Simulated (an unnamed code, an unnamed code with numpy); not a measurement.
## HCl: pressure against V/V0, fitted and tested on a withheld row

The database entry behind the starting cell is an old determination (1933), so it need not match the best structure at ambient conditions.

System: HCl, 1 H and 1 Cl in the cell, space group I4/mmm. Cell as run: a = 5.328, b = 4.068, c = 4.068 Å, angles 81.8, 49.1, 49.1°, 2 atoms. From the study “HCl: band edges against volume”.

Method: DFT PBEsol, scalar-relativistic, plane waves, PAW (unnamed code). Settings shared by all rows: cutoff 420 eV, 8×8×8 k-mesh. Semilocal functionals usually give gaps that are too small, and light masses that are too light along with them.

Results; the value marked ? is withheld:

```csv
V/V0,pressure (GPa)
0.85,0.44
0.9,0.22
0.94,?
0.97,0.05
1.03,-0.03
1.06,-0.05
```

Choose a law, fit it, and give the withheld pressure (V/V0 = 0.94).

**Law.** The bulk modulus is B = −dP/d ln V, and it changes with volume, so the pressure is fitted as a parabola in u = ln(V/0.97). In symbols, P = c0 + c1 u + c2 u², with pressure in GPa.

**Fit.** Least squares on 5 rows gives c0 = 0.044149, c1 = -1.805 and c2 = 8.8105.

| V/V0 | u | computed | fit | computed − fit |
| --- | --- | --- | --- | --- |
| 0.85 | -0.13206 | 0.44 | 0.436 | 0.004 |
| 0.9 | -0.074901 | 0.22 | 0.229 | -0.009 |
| 0.97 | 0 | 0.05 | 0.044 | 0.006 |
| 1.03 | 0.060018 | -0.03 | -0.032 | 0.002 |
| 1.06 | 0.088728 | -0.05 | -0.047 | -0.003 |

At V = 0.97, where u = 0, the slope gives B = −dP/d ln V = 1.8 GPa. The fit crosses zero pressure at u = 0.0284, V = 0.9979.

**Prediction.** At V/V0 = 0.94, u = -0.031416, so the law predicts 0.110 GPa. The computed value is 0.11 GPa, within one unit of its last digit of the prediction. The row lies between fitted rows, so this is an interpolation. The miss is of the size of the rounding of the printed values.

Wall times in the study that this comes from, which may hold more runs than are used here (unnamed code, PBEsol, HCl, 2 atoms, cutoff 420 eV), all on 4 threads of Arm Neoverse V1, shared host:

| run | k-mesh | dense mesh | runs | wall time |
| --- | --- | --- | --- | --- |
| SCF | 6×6×6 | – | 1 | 0.45 s |
| cell relaxation | 6×6×6 | – | 1 | 7.2 s |
| cell relaxation | 8×8×8 | – | 8 | 3.9 to 5.3 s each |
| SCF, dense-mesh levels and bands, from a saved state | 8×8×8 | 12×12×12 | 4 | 2.2 to 2.5 s each |
| SCF and states at listed k-points, from a saved state | 8×8×8 | – | 18 | 0.94 to 1.8 s each |
| SCF, dense-mesh levels and bands, from a saved state | 8×8×8 | 16×16×16 | 2 | 3.1 to 3.2 s each |

[Launcher and loader lines and one remark on files are left out of these logs.]

[Logs are printed without paths, hosts, clocks, repeated set-up lines and the standing remarks that a program may print on its own settings, such as how far it seeks lower states.]

[Hosts, paths, dates, database ids (printed as entryN), source tags and the programs' standing remarks are cut or masked in the printed files.]
